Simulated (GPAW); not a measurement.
**Dielectric function and optical constants of TlCl**

Wanted: where TlCl starts to absorb, how strongly, and its refractive index. The cell comes from an older database entry, whose edges can differ from later determinations, mostly by under a per cent.

Method: DFT, LDA, plane-wave PAW (GPAW data sets), scalar-relativistic, RPA, optical limit, in GPAW 26.7.0.

The database entry behind the starting cell differs from later determinations by our own check (0.1 to 0.3 % short, probably kX units), so it need not match the best structure at ambient conditions.

## Step 1: The structure

The structure is cubic, space group Pm-3m (No. 221). The conventional cell has a = 3.834 Å, b = 3.834 Å, c = 3.834 Å, α = 90.00°, β = 90.00°, γ = 90.00°. Tl has 8 Cl at 3.32 Å nearest. Nearest to Cl lie 8 Tl at 3.32 Å. Farther neighbours and most contacts between anions are not listed.

## Step 2: Ground state

The self-consistent density comes first; it also tells whether there is a gap, which decides the occupations and the need for a Drude term.

This step: DFT, LDA, plane-wave PAW (GPAW data sets), scalar-relativistic, ground state (GPAW 26.7.0).

Input file gs.py:

```python
from ase import Atoms
from ase.dft.bandgap import bandgap
from gpaw import GPAW, PW, FermiDirac

atoms = Atoms(['Tl', 'Cl'],
              cell=[[3.834000000000, 0.000000000000, 0.000000000000],
                    [0.000000000000, 3.834000000000, 0.000000000000],
                    [0.000000000000, 0.000000000000, 3.834000000000]],
              scaled_positions=[[0.000000000000, 0.000000000000, 0.000000000000],
                                [0.500000000000, 0.500000000000, 0.500000000000]],
              pbc=[True, True, True])
atoms.calc = GPAW(mode=PW(400), xc='LDA', kpts={'size': (6, 6, 6), 'gamma': True},
                  occupations=FermiDirac(0.05), maxiter=150, txt='gs.txt')
print('energy (eV)', atoms.get_potential_energy())
print('Fermi level (eV)', atoms.calc.get_fermi_level())
print('valence electrons', atoms.calc.get_number_of_electrons())
print('gap (eV)', bandgap(atoms.calc, output=None)[0])
print('direct gap (eV)', bandgap(atoms.calc, direct=True, output=None)[0])
atoms.calc.write('gs.gpw')
```

Started as:

```bash
> OMP_NUM_THREADS=1 python gs.py
```

Numbers of over 12 decimals in the logs are rounded to 6 here.

The program printed:

```text
__  _  _
 | _ |_)|_||  |
 |__||  | ||/\| - 26.7.0

Versions:
  Python: 3.12.14
  ASE:    3.29.0
  Numpy:  2.5.5
  Scipy:  1.18.1
  Libxc:  7.0.0

Input parameters:
  mode=PW(ecut=400.0),
  kpts=MonkhorstPack(size=(6, 6, 6), gamma=True),
  maxiter=150,
  occupations=Occupations(name='fermi-dirac', width=0.05, fixmagmom=False),
  xc=XC(name='LDA')

Diagonalizing LCAO Hamiltonian
Converting LCAO to pw mode
   .--------.
  /|        |
 * |        |
 | |  Cl    |
 | |        |
 | .--------.
 |/        /
 Tl-------*

Atoms  # Å, Bohr magnetons
|   | symbol |        x |        y |        z |    initial magnetic moments |
| 0 |     Tl | 0.000000 | 0.000000 | 0.000000 | ( 0.0000,  0.0000,  0.0000) |
| 1 |     Cl | 1.917000 | 1.917000 | 1.917000 | ( 0.0000,  0.0000,  0.0000) |

Unit cell  # Å
| periodic |        x |        y |        z |  lengths |    angles |
|      yes | 3.834000 | 0.000000 | 0.000000 | 3.834000 | 90.000000 |
|      yes | 0.000000 | 3.834000 | 0.000000 | 3.834000 | 90.000000 |
|      yes | 0.000000 | 0.000000 | 3.834000 | 3.834000 | 90.000000 |

Number of symmetries: 48
Symmetry operations  # r_c * U_cc + t_c -> r_c
|    | kind |            matrix            |
|  0 |  E   |  1, 0, 0,  0, 1, 0,  0, 0, 1 |
|  1 |  σ   |  1, 0, 0,  0, 1, 0,  0, 0,-1 |
|  2 |  σ   |  1, 0, 0,  0, 0, 1,  0, 1, 0 |
|  3 |  C4  |  1, 0, 0,  0, 0, 1,  0,-1, 0 |
|  4 |  C4  |  1, 0, 0,  0, 0,-1,  0, 1, 0 |
|  5 |  σ   |  1, 0, 0,  0, 0,-1,  0,-1, 0 |
|  6 |  σ   |  1, 0, 0,  0,-1, 0,  0, 0, 1 |
|  7 |  C2  |  1, 0, 0,  0,-1, 0,  0, 0,-1 |
|  8 |  σ   |  0, 1, 0,  1, 0, 0,  0, 0, 1 |
|  9 |  C2  |  0, 1, 0,  1, 0, 0,  0, 0,-1 |
| 10 |  C3  |  0, 1, 0,  0, 0, 1,  1, 0, 0 |
| 11 |  S6  |  0, 1, 0,  0, 0, 1, -1, 0, 0 |
| 12 |  S6  |  0, 1, 0,  0, 0,-1,  1, 0, 0 |
| 13 |  C3  |  0, 1, 0,  0, 0,-1, -1, 0, 0 |
| 14 |  C4  |  0, 1, 0, -1, 0, 0,  0, 0, 1 |
| 15 |  S4  |  0, 1, 0, -1, 0, 0,  0, 0,-1 |
| 16 |  C3  |  0, 0, 1,  1, 0, 0,  0, 1, 0 |
| 17 |  S6  |  0, 0, 1,  1, 0, 0,  0,-1, 0 |
| 18 |  σ   |  0, 0, 1,  0, 1, 0,  1, 0, 0 |
| 19 |  C4  |  0, 0, 1,  0, 1, 0, -1, 0, 0 |
| 20 |  C2  |  0, 0, 1,  0,-1, 0,  1, 0, 0 |
| 21 |  S4  |  0, 0, 1,  0,-1, 0, -1, 0, 0 |
| 22 |  S6  |  0, 0, 1, -1, 0, 0,  0, 1, 0 |
| 23 |  C3  |  0, 0, 1, -1, 0, 0,  0,-1, 0 |
| 24 |  S6  |  0, 0,-1,  1, 0, 0,  0, 1, 0 |
| 25 |  C3  |  0, 0,-1,  1, 0, 0,  0,-1, 0 |
| 26 |  C4  |  0, 0,-1,  0, 1, 0,  1, 0, 0 |
| 27 |  σ   |  0, 0,-1,  0, 1, 0, -1, 0, 0 |
| 28 |  S4  |  0, 0,-1,  0,-1, 0,  1, 0, 0 |
| 29 |  C2  |  0, 0,-1,  0,-1, 0, -1, 0, 0 |
| 30 |  C3  |  0, 0,-1, -1, 0, 0,  0, 1, 0 |
| 31 |  S6  |  0, 0,-1, -1, 0, 0,  0,-1, 0 |
| 32 |  C4  |  0,-1, 0,  1, 0, 0,  0, 0, 1 |
| 33 |  S4  |  0,-1, 0,  1, 0, 0,  0, 0,-1 |
| 34 |  S6  |  0,-1, 0,  0, 0, 1,  1, 0, 0 |
| 35 |  C3  |  0,-1, 0,  0, 0, 1, -1, 0, 0 |
| 36 |  C3  |  0,-1, 0,  0, 0,-1,  1, 0, 0 |
| 37 |  S6  |  0,-1, 0,  0, 0,-1, -1, 0, 0 |
| 38 |  σ   |  0,-1, 0, -1, 0, 0,  0, 0, 1 |
| 39 |  C2  |  0,-1, 0, -1, 0, 0,  0, 0,-1 |
| 40 |  σ   | -1, 0, 0,  0, 1, 0,  0, 0, 1 |
| 41 |  C2  | -1, 0, 0,  0, 1, 0,  0, 0,-1 |
| 42 |  C2  | -1, 0, 0,  0, 0, 1,  0, 1, 0 |
| 43 |  S4  | -1, 0, 0,  0, 0, 1,  0,-1, 0 |
| 44 |  S4  | -1, 0, 0,  0, 0,-1,  0, 1, 0 |
| 45 |  C2  | -1, 0, 0,  0, 0,-1,  0,-1, 0 |
| 46 |  C2  | -1, 0, 0,  0,-1, 0,  0, 0, 1 |
| 47 |  i   | -1, 0, 0,  0,-1, 0,  0, 0,-1 |

BZ-sampling:
  Number of BZ points: 216
  Number of IBZ points: 20

  Monkhorst-Pack size: [6, 6, 6]
  Monkhorst-Pack shift: [0.083333, 0.083333, 0.083333]

K-points  # in reciprocal-cell coordinates
|     |                                coordinates |     weight |
|   0 | (  0.00000000,   0.00000000,   0.00000000) | 0.00462963 |
|   1 | (  0.16666667,   0.00000000,   0.00000000) | 0.02777778 |
|   2 | (  0.16666667,   0.16666667,   0.00000000) | 0.05555556 |
|   3 | (  0.16666667,   0.16666667,   0.16666667) | 0.03703704 |
|   4 | (  0.33333333,   0.00000000,   0.00000000) | 0.02777778 |
|   5 | (  0.33333333,   0.16666667,   0.00000000) | 0.11111111 |
|   6 | (  0.33333333,   0.16666667,   0.16666667) | 0.11111111 |
|   7 | (  0.33333333,   0.33333333,   0.00000000) | 0.05555556 |
|   8 | (  0.33333333,   0.33333333,   0.16666667) | 0.11111111 |
|   9 | (  0.33333333,   0.33333333,   0.33333333) | 0.03703704 |
| ... |                                            |            |
|  19 | (  0.50000000,   0.50000000,   0.50000000) | 0.00462963 |

Plane wave coefficients: 1064
Cutoff: 400.0 eV

Spin-components: 1 (collinear spins)
Bands:           13
Projectors:      11
Spin-degeneracy: 2
Datatype:        complex128

Parallelization:
  kpt:    1
  domain: 1
  band:   1

Density:
  Valence electrons: 20.0
  Components: 1
  Grid points: [18 18 18]
  Charge: 0.0  # |e|

Potential:
  Grid points: [18 18 18]

species:
  Tl:
    name:    Thallium
    id:
    Z:       81.0
    valence: 13
    core:    68
    charge:  0.0  # [|e|]
    compensation charges:
      type: gauss
      rc: 0.38  # [Å]
      lmax: 2
    cutoffs:
      filter: 2.11  # [Å]
      core: 2.55  # [Å]
    projectors
    | kind |    occ | energy [eV] | rcut [Å] |
    |   6s |  2.000 |      -9.777 |    1.212 |
    |   6p |  1.000 |      -2.584 |    1.270 |
    |   5d | 10.000 |     -15.654 |    1.191 |
    |    s |        |      17.435 |    1.212 |
    |    p |        |      24.627 |    1.270 |
    |    d |        |      11.557 |    1.191 |

    Using partial waves for Tl as LCAO basis

  Cl:
    name:    Chlorine
    id:
    Z:       17.0
    valence: 7
    core:    10
    charge:  0.0  # [|e|]
    compensation charges:
      type: gauss
      rc: 0.25  # [Å]
      lmax: 2
    cutoffs:
      filter: 1.40  # [Å]
      core: 1.49  # [Å]
    projectors
    | kind |    occ | energy [eV] | rcut [Å] |
    |   3s |  2.000 |     -20.688 |    0.794 |
    |   3p |  5.000 |      -8.701 |    0.794 |
    |    s |        |       6.523 |    0.794 |
    |    p |        |      18.511 |    0.794 |
    |    d |        |       0.000 |    0.794 |

    Using partial waves for Cl as LCAO basis

Reference energy: -562266.967151  # eV

eigensolver:
  PPCG
  Converge bands: occupied
  niter=2

density mixing:
  MSR1-Mixer
  Pratt-step length: 0.05
  Maximum mixing coefficient: 0.75
  Old densities: 10
  SVD Regularization: 0.005
  Good broyden scale: 1.0
  Trust region scale: 1.0
  Backstep threshold: 4.0
  History deletion threshold: 6.0
  Fourier metric: weight=20.0, sigma=0.015

occupation numbers:
  Fermi-Dirac:
    width: 0.0500  # eV

poisson solver:
  ecut: 3200.0  # eV

xc functional:
  name: None

convergence criteria:
- Maximum [total energy] change in last 3 cyles: 0.0005 eV / valence electron
- Maximum integral of absolute [dens]ity change: 0.0001 electrons / valence electron
- Maximum integral of absolute [eigenst]ate change: 4e-08 eV^2 / valence electron
maximum number of iterations: 150

SCF iterations
|iter     |      energy | eigst |  dens |
|iter:   1||   -7.376516 | -0.74 |       |
|iter:   2||   -7.307867 | -2.17 | -1.34 |
|iter:   3||   -7.056806 | -1.60 | -1.38 |
|iter:   4||   -7.051503 | -3.60 | -1.89 |
|iter:   5||   -7.050757c| -4.57 | -2.30 |
|iter:   6||   -7.050764c| -6.00 | -3.20 |
|iter:   7||   -7.050766c| -7.39 | -3.61 |
|iter:   8||   -7.050766c| -7.88c| -4.59c|

Converged in 8 steps
SCF loop duration: 3.527 s (0.441 s/step)
Energy contributions relative to reference atoms: (reference = -562266.967151)

Energy contributions:
  Kinetic:           7.822342
  Coulomb:          -8.924942
  Zero:              0.168952
  External:          0.000000
  Xc:               -6.117117
  Entropy:          -0.000000
  Spinorbit:         0.000000
  ----------------------------
  Free energy:      -7.050766
  Extrapolated:     -7.050766

dipole moment: (-15.936687, -15.936687, -15.936687)  # |e|*Ang

Fermi level: 3.876
Eigenvalues  # (at kpt = [0.000, 0.000, 0.000])
| band index |      eig [eV] | occ [0-2] |
|          0 |       -10.738 |     2.000 |
|        ... |               |           |
|          2 |        -6.912 |     2.000 |
|          3 |        -6.665 |     2.000 |
|          4 |        -6.665 |     2.000 |
|          5 |        -6.665 |     2.000 |
|          6 |        -1.716 |     2.000 |
|          7 |         1.430 |     2.000 |
|          8 |         1.430 |     2.000 |
|          9 |         1.430 |     2.000 |
|         10 |        10.560 |     0.000 |
|         11 |        10.560 |     0.000 |
|         12 |        10.560 |     0.000 |

Gap: 1.822 eV
Transition (v -> c):
  (s=0, k=10, n=9, [0.50, 0.00, 0.00]) -> (s=0, k=10, n=10, [0.50, 0.00, 0.00])
No difference between direct/indirect transitions

--- standard output ---
energy (eV) -7.050766
Fermi level (eV) 3.875678
valence electrons 20.0
gap (eV) 1.822453
direct gap (eV) 1.822453
```

The job ended after 4.9 s (1 thread of Arm Neoverse V1, shared host; peak memory 0.13 GiB).

Read-outs, printed or worked out from the files:

```
energy                 : -7.051 eV
Fermi energy           : 3.876 eV
gap on the k-mesh      : 1.822 eV
direct gap on the mesh : 1.822 eV
electrons              : 20
```

There is a gap, 1.82 eV on this mesh (points off the mesh can give less), so no carriers' term is needed.

## Step 3: Bands for the response

At the fixed density, many empty bands are solved on the mesh of the response, since the spectrum sums over them.

This step: DFT, LDA, plane-wave PAW (GPAW data sets), scalar-relativistic, bands at fixed density (GPAW 26.7.0).

Input file nscf.py:

```python
from ase.dft.bandgap import bandgap
from gpaw import GPAW, FermiDirac

calc = GPAW('gs.gpw').fixed_density(kpts={'size': (10, 10, 10), 'gamma': True}, nbands=45, convergence={'bands': 39},
                                    occupations=FermiDirac(0.001), txt='nscf.txt')
print('gap (eV)', bandgap(calc, output=None)[0])
print('direct gap (eV)', bandgap(calc, direct=True, output=None)[0])
print('top band over the Fermi level (eV)', min(calc.get_eigenvalues(kpt=k)[38] for k in range(len(calc.get_ibz_k_points()))) - calc.get_fermi_level())
calc.write('full.gpw', mode='all')
```

Started as:

```bash
> OMP_NUM_THREADS=1 python nscf.py
```

The program printed:

```text
Diagonalizing LCAO Hamiltonian
Converting LCAO to pw mode
convergence criteria:
- Maximum integral of absolute [eigenst]ate change: 4e-08 eV^2 / valence electron
maximum number of iterations: 150

SCF iterations
|iter     |      energy | eigst |  dens |
|iter:   1||             | +3.53 |       |
|iter:   2||             | +2.19 |       |
|iter:   3||             | +1.23 |       |
|iter:   4||             | +0.24 |       |
|iter:   5||             | -0.59 |       |
|iter:   6||             | -1.41 |       |
|iter:   7||             | -2.18 |       |
|iter:   8||             | -2.98 |       |
|iter:   9||             | -3.79 |       |
|iter:  10||             | -4.60 |       |
|iter:  11||             | -5.37 |       |
|iter:  12||             | -6.16 |       |
|iter:  13||             | -6.83 |       |
|iter:  14||             | -7.29 |       |
|iter:  15||             | -7.74c|       |
SCF steps: 15
  __  _  _
 | _ |_)|_||  |
 |__||  | ||/\| - 26.7.0

Versions:
  Python: 3.12.14
  ASE:    3.29.0
  Numpy:  2.5.5
  Scipy:  1.18.1
  Libxc:  7.0.0

Input parameters:
  mode=PW(ecut=400.0),
  convergence={'bands': 39},
  gpts=array([18, 18, 18]),
  kpts=MonkhorstPack(size=(10, 10, 10), gamma=True),
  maxiter=150,
  nbands=45,
  occupations=Occupations(name='fermi-dirac', width=0.001, fixmagmom=False),
  parallel={},
  xc=XC(name='LDA')

--- standard output ---
gap (eV) 1.822453
direct gap (eV) 1.822453
top band over the Fermi level (eV) 29.689711
```

The job ended after 65 s (1 thread; peak memory 0.19 GiB).

## Step 4: Dielectric function, RPA

Transitions between filled and empty bands, summed over the zone, give the optical response, so mesh, band count and broadening shape it.

The induced potential is part of this response.

This step: DFT, LDA, plane-wave PAW (GPAW data sets), scalar-relativistic, RPA, optical limit (GPAW 26.7.0).

Input file df.py:

```python
from gpaw.response.df import DielectricFunction

df = DielectricFunction('full.gpw', frequencies={'type': 'nonlinear', 'domega0': 0.03, 'omega2': 8},
                        ecut=50,
                        eta=0.1,
                        nbands=39,
                        txt='df.txt')
for direction in ['x']:
    df.get_dielectric_function(xc='RPA', direction=direction, filename=f'df_{direction}.csv')
```

Started as:

```bash
> OMP_NUM_THREADS=1 python df.py
```

The program printed:

```text
Using integrator: PointIntegrator
NonLinearFrequencyDescriptor(from 0.000 to 49.845 eV, 465 points)
Nonperiodic BCs:  [False False False]
Using integrator: PointIntegrator
NonLinearFrequencyDescriptor(from 0.000 to 49.845 eV, 465 points)
Nonperiodic BCs:  [False False False]

Calculating chi0 body with:
    Ground state adapter containing:
    Number of spins: 1
    Number of kpoints: 1000
    Number of irreducible kpoints: 56
    Number of completely occupied states: 10
    Number of partially occupied states: 10

    Linear response parametrization:
    q_c: [0.0, 0.0, 0.0]
    Number of frequency points: 465
    Planewave cutoff: 50.0
    Number of bands: 39
    Number of planewaves: 33
    Broadening (eta): 0.1

Integrating chi0 body.

Symmetries of q_c:
    Direct symmetries (Uq -> q): 48
    Indirect symmetries (TUq -> q): 0
In total 48 allowed symmetries.

56 groups of equivalent kpoints. 94.400000% reduction.

Integral kind: spectral function

Calculating chi0 optical extensions with:
    Ground state adapter containing:
    Number of spins: 1
    Number of kpoints: 1000
    Number of irreducible kpoints: 56
    Number of completely occupied states: 10
    Number of partially occupied states: 10

    Linear response parametrization:
    Number of frequency points: 465
    Planewave cutoff: 50.0
    Number of bands: 39
    Number of planewaves: 33
    Broadening (eta): 0.1
Integrating chi0 head and wings.

Symmetries of q_c:
    Direct symmetries (Uq -> q): 48
    Indirect symmetries (TUq -> q): 0
In total 48 allowed symmetries.

56 groups of equivalent kpoints. 94.400000% reduction.

Integral kind: spectral function wings
```

Run time: 8.3 s. Hardware: 1 thread; peak memory 0.24 GiB.

This step gave:

```
electronic dielectric constant ε∞, mean over x, y and z (by symmetry where fewer were run) : 5.367
main peak of Im epsilon, first axis                                                        : 4.910 eV
centre of weight of the strongest loss peak in the window                                  : 17.84 eV
```

(Continued in part 2 of 2.)

[Machine, clock and banner lines and Python warnings are left out of the logs.]

[Logs are printed without paths, hosts, clocks, repeated set-up lines and the standing remarks that a program may print on its own settings, such as how far it seeks lower states.]

[Hosts, paths, dates, database ids (printed as entryN), source tags and the programs' standing remarks are cut or masked in the printed files.]
